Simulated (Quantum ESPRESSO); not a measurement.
**Mn2N: parallel and opposed starts**

Wanted: the moments of Mn2N and the energy of each order that was tried.

Main program and level: Quantum ESPRESSO 7.5; PBEsol with U = 4 eV on Mn d (ortho-atomic projectors); plane waves with GBRV 1.5 PBEsol potentials, no spin-orbit coupling.

## Step 1: Set-up

Symmetry: Pbcn, No. 60, orthorhombic system. The conventional cell has a = 4.391 Å, b = 5.623 Å, c = 4.872 Å, α = 90.00°, β = 90.00°, γ = 90.00°. Nearest to Mn lie 3 N at 1.95 to 1.98 Å. N has 6 Mn at 1.95 to 1.98 Å nearest. Farther neighbours and most contacts between anions are not listed.

The cell comes from Materials Project 2023-11-01, a database of computed structures, and need not be the stable phase.

## Step 2: Start 1: ferro ++++++++

The signs are those of the starting moments on the seeded atoms, the atoms that are given a moment.

The input, pw.in:

```
&CONTROL
  calculation = 'scf'
  prefix = 'pwscf'
  outdir = './tmp'
  pseudo_dir = './pseudo'
  disk_io = 'nowf'
/
&SYSTEM
  ibrav = 0
  celldm(1) = 8
  nat = 12
  ntyp = 2
  ecutwfc = 40
  ecutrho = 280
  nbnd = 105
  occupations = 'smearing'
  smearing = 'fd'
  degauss = 0.00367493
  nspin = 2
  starting_magnetization(1) = 0.3
  starting_magnetization(2) = 0
/
&ELECTRONS
  conv_thr = 2.4d-08
  electron_maxstep = 150
  mixing_beta = 0.3
/
ATOMIC_SPECIES
Mn     54.9380 mn_pbesol_v1.5.uspp.F.UPF
N      14.0070 n_pbesol_v1.2.uspp.F.UPF
CELL_PARAMETERS alat
   1.0371544611463    0.0000000000000    0.0000000000000
   0.0000000000000    1.3282226101311    0.0000000000000
   0.0000000000000    0.0000000000000    1.1509540518066
ATOMIC_POSITIONS crystal
Mn      0.7454643500    0.3765306000    0.0823664100
Mn      0.2454643500    0.1234694000    0.9176335900
Mn      0.7545356500    0.1234694000    0.5823664100
Mn      0.2545356500    0.3765306000    0.4176335900
Mn      0.7454643500    0.6234694000    0.5823664100
Mn      0.2454643500    0.8765306000    0.4176335900
Mn      0.7545356500    0.8765306000    0.0823664100
Mn      0.2545356500    0.6234694000    0.9176335900
N       0.0000000000    0.3721698000    0.7500000000
N       0.5000000000    0.1278302000    0.2500000000
N       0.0000000000    0.6278302000    0.2500000000
N       0.5000000000    0.8721698000    0.7500000000
K_POINTS automatic
4 4 4 0 0 0
HUBBARD {ortho-atomic}
U Mn-3d 4.0000
```

Started as:

```bash
OMP_NUM_THREADS=1 mpirun -n 4 pw.x -nk 4 -in pw.in > pw.out
```

Log:

```text
Program PWSCF v.7.5 starts

     Message from routine setup:
     using ibrav=0 with symmetry is DISCOURAGED, use correct ibrav instead

     K-points division:     npool     =       4
     Subspace diagonalization in iterative solution of the eigenvalue problem:

     G-vector sticks info
     --------------------
     sticks:   dense  smooth     PW     G-vecs:    dense   smooth      PW
     Sum        1965    1127    333                64209    27743    4529

     Using Slab Decomposition

     bravais-lattice index     =            0
     lattice parameter (alat)  =       8.0000  a.u.
     unit-cell volume          =     811.7873 (a.u.)^3
     number of atoms/cell      =           12
     number of atomic types    =            2
     number of electrons       =       140.00
     number of Kohn-Sham states=          105
     kinetic-energy cutoff     =      40.0000  Ry
     charge density cutoff     =     280.0000  Ry
     scf convergence threshold =      2.4E-08
     mixing beta               =       0.3000
     number of iterations used =            8  plain     mixing
     Exchange-correlation= SLA  PW   PSX  PSC
                           (   1   4  10   8   0   0   0)
     Hubbard projectors: ortho-atomic
     Hubbard parameters of DFT+U (Dudarev formulation) in eV:
     U(Mn-3d) =  4.0000

     Internal variables: lda_plus_u =T, lda_plus_u_kind = 0

     Internal variables: orbital_resolved =F, hub_pot_fix =F, apply_U = F

     celldm(1)=   8.000000  celldm(2)=   0.000000  celldm(3)=   0.000000
     celldm(4)=   0.000000  celldm(5)=   0.000000  celldm(6)=   0.000000

     crystal axes: (cart. coord. in units of alat)
               a(1) = (   1.037154   0.000000   0.000000 )
               a(2) = (   0.000000   1.328223   0.000000 )
               a(3) = (   0.000000   0.000000   1.150954 )

     reciprocal axes: (cart. coord. in units 2 pi/alat)
               b(1) = (  0.964177  0.000000  0.000000 )
               b(2) = (  0.000000  0.752886  0.000000 )
               b(3) = (  0.000000  0.000000  0.868844 )

     PseudoPot. # 1 for Mn read from file:
     mn_pbesol_v1.5.uspp.F.UPF
     Pseudo is Ultrasoft + core correction, Zval = 15.0
     Generated by new atomic code, or converted to UPF format
     Using radial grid of  859 points,  6 beta functions with:
                l(1) =   0
                l(2) =   0
                l(3) =   1
                l(4) =   1
                l(5) =   2
                l(6) =   2
     Q(r) pseudized with  8 coefficients,  rinner =    0.950   0.950   0.950
                                                       0.950   0.950

     PseudoPot. # 2 for N  read from file:
     n_pbesol_v1.2.uspp.F.UPF
     Pseudo is Ultrasoft + core correction, Zval =  5.0
     Generated by new atomic code, or converted to UPF format
     Using radial grid of  729 points,  4 beta functions with:
                l(1) =   0
                l(2) =   0
                l(3) =   1
                l(4) =   1
     Q(r) pseudized with  8 coefficients,  rinner =    0.900   0.900   0.900

     atomic species   valence    mass     pseudopotential
     Mn               15.00    54.93800     Mn( 1.00)
     N                 5.00    14.00700     N ( 1.00)

     Starting magnetic structure
     atomic species   magnetization
     Mn              0.300
     N               0.000

      8 Sym. Ops., with inversion, found ( 6 have fractional translation)

   Cartesian axes

     site n.     atom                  positions (alat units)
         1        Mn     tau(   1) = (   0.7731617   0.5001165   0.0948000  )
         2        Mn     tau(   2) = (   0.2545844   0.1639948   1.0561541  )
         3        Mn     tau(   3) = (   0.7825700   0.1639948   0.6702770  )
         4        Mn     tau(   4) = (   0.2639928   0.5001165   0.4806771  )
         5        Mn     tau(   5) = (   0.7731617   0.8281062   0.6702770  )
         6        Mn     tau(   6) = (   0.2545844   1.1642278   0.4806771  )
         7        Mn     tau(   7) = (   0.7825700   1.1642278   0.0948000  )
         8        Mn     tau(   8) = (   0.2639928   0.8281062   1.0561541  )
         9        N      tau(   9) = (   0.0000000   0.4943243   0.8632155  )
        10        N      tau(  10) = (   0.5185772   0.1697870   0.2877385  )
        11        N      tau(  11) = (   0.0000000   0.8338983   0.2877385  )
        12        N      tau(  12) = (   0.5185772   1.1584356   0.8632155  )

     number of k points=    27  Fermi-Dirac smearing, width (Ry)=  0.0037
                       cart. coord. in units 2pi/alat
        k(    1) = (   0.0000000   0.0000000   0.0000000), wk =   0.0156250
        k(    2) = (   0.0000000   0.0000000   0.2172111), wk =   0.0312500
        k(    3) = (   0.0000000   0.0000000  -0.4344222), wk =   0.0156250
        k(    4) = (   0.0000000   0.1882215   0.0000000), wk =   0.0312500
        k(    5) = (   0.0000000   0.1882215   0.2172111), wk =   0.0625000
        [... 22 further k-points ...]

     Dense  grid:    64209 G-vectors     FFT dimensions: (  48,  60,  50)

     Smooth grid:    27743 G-vectors     FFT dimensions: (  36,  48,  40)

     Check: negative core charge=   -0.000067
     Generating pointlists ...
     new r_m :   0.1896 (alat units)  1.5164 (a.u.) for type    1
     new r_m :   0.1896 (alat units)  1.5164 (a.u.) for type    2

     Initial potential from superposition of free atoms

     starting charge     135.9993, renormalised to     140.0000

     STARTING HUBBARD OCCUPATIONS:

     =================== HUBBARD OCCUPATIONS ===================
     ------------------------ ATOM    1 ------------------------
     Tr[ns(  1)] (up, down, total) =   5.00000  0.00000  5.00000
     Atomic magnetic moment for atom   1 =   5.00000
     [... lines left out ...]
     ------------------------ ATOM    2 ------------------------
     Tr[ns(  2)] (up, down, total) =   5.00000  0.00000  5.00000
     Atomic magnetic moment for atom   2 =   5.00000
     [... lines left out ...]
     ------------------------ ATOM    3 ------------------------
     Tr[ns(  3)] (up, down, total) =   5.00000  0.00000  5.00000
     Atomic magnetic moment for atom   3 =   5.00000
     [... lines left out ...]
     ------------------------ ATOM    4 ------------------------
     Tr[ns(  4)] (up, down, total) =   5.00000  0.00000  5.00000
     Atomic magnetic moment for atom   4 =   5.00000
     [... lines left out ...]
     ------------------------ ATOM    5 ------------------------
     Tr[ns(  5)] (up, down, total) =   5.00000  0.00000  5.00000
[...]
[... lines left out ...]
     Number of occupied Hubbard levels =   40.0000

     Atomic wfc used for Hubbard projectors are orthogonalized

     Starting wfcs are  120 randomized atomic wfcs

     Self-consistent Calculation

     iteration #  1     ecut=    40.00 Ry     beta= 0.30
     Davidson diagonalization with overlap
     ethr =  1.00E-02,  avg # of iterations =  2.7

     =================== HUBBARD OCCUPATIONS ===================
     ------------------------ ATOM    1 ------------------------
     Tr[ns(  1)] (up, down, total) =   4.37709  0.48116  4.85826
     Atomic magnetic moment for atom   1 =   3.89593
     [... lines left out ...]
     ------------------------ ATOM    2 ------------------------
     Tr[ns(  2)] (up, down, total) =   4.37709  0.48116  4.85826
     Atomic magnetic moment for atom   2 =   3.89593
     [... lines left out ...]
     ------------------------ ATOM    3 ------------------------
     Tr[ns(  3)] (up, down, total) =   4.37709  0.48116  4.85826
     Atomic magnetic moment for atom   3 =   3.89593
     [... lines left out ...]
     ------------------------ ATOM    4 ------------------------
     Tr[ns(  4)] (up, down, total) =   4.37709  0.48116  4.85826
     Atomic magnetic moment for atom   4 =   3.89593
     [... lines left out ...]
     ------------------------ ATOM    5 ------------------------
     Tr[ns(  5)] (up, down, total) =   4.37709  0.48116  4.85826
     Atomic magnetic moment for atom   5 =   3.89593
     [... lines left out ...]
     ------------------------ ATOM    6 ------------------------
     Tr[ns(  6)] (up, down, total) =   4.37709  0.48116  4.85826
     Atomic magnetic moment for atom   6 =   3.89593
     [... lines left out ...]
     ------------------------ ATOM    7 ------------------------
     Tr[ns(  7)] (up, down, total) =   4.37709  0.48116  4.85826
     Atomic magnetic moment for atom   7 =   3.89593
     [... lines left out ...]
     ------------------------ ATOM    8 ------------------------
     Tr[ns(  8)] (up, down, total) =   4.37709  0.48116  4.85826
     Atomic magnetic moment for atom   8 =   3.89593
     [... lines left out ...]
     Number of occupied Hubbard levels =   38.8661

     total energy              =   -1765.85316686 Ry
     estimated scf accuracy    <       7.90035303 Ry

     total magnetization       =    30.58 Bohr mag/cell
     absolute magnetization    =    31.03 Bohr mag/cell

     iteration #  2     ecut=    40.00 Ry     beta= 0.30
     Davidson diagonalization with overlap
     ethr =  5.64E-03,  avg # of iterations =  1.8

     total energy              =   -1767.37784458 Ry
     estimated scf accuracy    <       0.44392200 Ry

     total magnetization       =    29.24 Bohr mag/cell
     absolute magnetization    =    30.50 Bohr mag/cell

     iteration #  3     ecut=    40.00 Ry     beta= 0.30
     Davidson diagonalization with overlap
     ethr =  3.17E-04,  avg # of iterations =  4.2

     total energy              =   -1767.47638903 Ry
     estimated scf accuracy    <       0.09883035 Ry

     total magnetization       =    29.74 Bohr mag/cell
     absolute magnetization    =    30.81 Bohr mag/cell

     [... further iterations left out ...]

     iteration # 12     ecut=    40.00 Ry     beta= 0.30
     Davidson diagonalization with overlap
     ethr =  1.12E-09,  avg # of iterations =  2.0

     total energy              =   -1767.51570498 Ry
     estimated scf accuracy    <       0.00000031 Ry

     total magnetization       =    27.73 Bohr mag/cell
     absolute magnetization    =    29.51 Bohr mag/cell

     iteration # 13     ecut=    40.00 Ry     beta= 0.30
     Davidson diagonalization with overlap
     ethr =  2.22E-10,  avg # of iterations =  2.0

     total energy              =   -1767.51570580 Ry
     estimated scf accuracy    <       0.00000013 Ry

     total magnetization       =    27.73 Bohr mag/cell
     absolute magnetization    =    29.50 Bohr mag/cell

     iteration # 14     ecut=    40.00 Ry     beta= 0.30
     Davidson diagonalization with overlap
     ethr =  9.12E-11,  avg # of iterations =  1.8

     total energy              =   -1767.51570592 Ry
     estimated scf accuracy    <       0.00000003 Ry

     total magnetization       =    27.73 Bohr mag/cell
     absolute magnetization    =    29.50 Bohr mag/cell

     iteration # 15     ecut=    40.00 Ry     beta= 0.30
     Davidson diagonalization with overlap
     ethr =  1.90E-11,  avg # of iterations =  2.0

     Magnetic moment per site  (integrated on atomic sphere of radius R)
     atom   1 (R=0.190)  charge= 12.0294  magn=  3.1272
     atom   2 (R=0.190)  charge= 12.0294  magn=  3.1272
     atom   3 (R=0.190)  charge= 12.0294  magn=  3.1272
     atom   4 (R=0.190)  charge= 12.0294  magn=  3.1272
     atom   5 (R=0.190)  charge= 12.0294  magn=  3.1272
     atom   6 (R=0.190)  charge= 12.0294  magn=  3.1272
     atom   7 (R=0.190)  charge= 12.0294  magn=  3.1272
     atom   8 (R=0.190)  charge= 12.0294  magn=  3.1272
     atom   9 (R=0.190)  charge=  4.2927  magn= -0.1645
     atom  10 (R=0.190)  charge=  4.2927  magn= -0.1645
     atom  11 (R=0.190)  charge=  4.2927  magn= -0.1645
     atom  12 (R=0.190)  charge=  4.2927  magn= -0.1645

     End of self-consistent calculation

     =================== HUBBARD OCCUPATIONS ===================
     ------------------------ ATOM    1 ------------------------
     Tr[ns(  1)] (up, down, total) =   4.58118  0.91738  5.49856
     Atomic magnetic moment for atom   1 =   3.66380
     [... lines left out ...]
     ------------------------ ATOM    2 ------------------------
     Tr[ns(  2)] (up, down, total) =   4.58118  0.91738  5.49856
     Atomic magnetic moment for atom   2 =   3.66380
     [... lines left out ...]
     ------------------------ ATOM    3 ------------------------
     Tr[ns(  3)] (up, down, total) =   4.58118  0.91738  5.49856
     Atomic magnetic moment for atom   3 =   3.66380
     [... lines left out ...]
     ------------------------ ATOM    4 ------------------------
     Tr[ns(  4)] (up, down, total) =   4.58118  0.91738  5.49856
     Atomic magnetic moment for atom   4 =   3.66380
     [... lines left out ...]
     ------------------------ ATOM    5 ------------------------
     Tr[ns(  5)] (up, down, total) =   4.58118  0.91738  5.49856
     Atomic magnetic moment for atom   5 =   3.66380
     [... lines left out ...]
     ------------------------ ATOM    6 ------------------------
     Tr[ns(  6)] (up, down, total) =   4.58118  0.91738  5.49856
     Atomic magnetic moment for atom   6 =   3.66380
     [... lines left out ...]
     ------------------------ ATOM    7 ------------------------
     Tr[ns(  7)] (up, down, total) =   4.58118  0.91738  5.49856
     Atomic magnetic moment for atom   7 =   3.66380
     [... lines left out ...]
     ------------------------ ATOM    8 ------------------------
     Tr[ns(  8)] (up, down, total) =   4.58118  0.91738  5.49856
     Atomic magnetic moment for atom   8 =   3.66380
     [... lines left out ...]
     Number of occupied Hubbard levels =   43.9885

     [... lines left out ...]
     the Fermi energy is    17.5102 ev

!    total energy              =   -1767.51570597 Ry
     estimated scf accuracy    <          8.7E-09 Ry
     smearing contrib. (-TS)   =      -0.00512426 Ry
     internal energy E=F+TS    =   -1767.51058171 Ry

     The total energy is F=E-TS. E is the sum of the following terms:
     one-electron contribution =    -730.96527709 Ry
     hartree contribution      =     448.39757346 Ry
     xc contribution           =    -233.96566775 Ry
     ewald contribution        =   -1252.26495761 Ry
     Hubbard energy            =       1.28774729 Ry

     total magnetization       =    27.73 Bohr mag/cell
     absolute magnetization    =    29.50 Bohr mag/cell

     convergence has been achieved in  15 iterations

=------------------------------------------------------------------------------=
   JOB DONE.
=------------------------------------------------------------------------------=
```

Wall time 2.4 min (4 MPI ranks of Intel Xeon Platinum 8488C (Sapphire Rapids), shared host); peak memory 1 GiB; 9.4 min of CPU time.

Spin moment in the atom's sphere by atom:

```
atom  spin moment in the atom's sphere (μB)
 Mn1                                   3.13
 Mn2                                   3.13
 Mn3                                   3.13
 Mn4                                   3.13
 Mn5                                   3.13
 Mn6                                   3.13
 Mn7                                   3.13
 Mn8                                   3.13
  N9                                  -0.16
 N10                                  -0.16
 N11                                  -0.16
 N12                                  -0.16
```

Numbers from this step:

```yaml
smearing_term_ts: 0.06972 eV
magnetization: 27.73 μB
absolute_magnetization: 29.50 μB
final_state: ferromagnetic
```

(Part 1 of 3 ends here.)

[Logs and program files are shortened in this print: banners, set-up blocks, solver, clock and traceback lines can be left out without a mark of their own.]

[Logs are printed without paths, hosts, clocks, repeated set-up lines and the standing remarks that a program may print on its own settings, such as how far it seeks lower states.]

[Hosts, paths, dates, database ids (printed as entryN), source tags and the programs' standing remarks are cut or masked in the printed files.]

[Where a cell is said to come from a database of computed structures, the database is the Materials Project.]
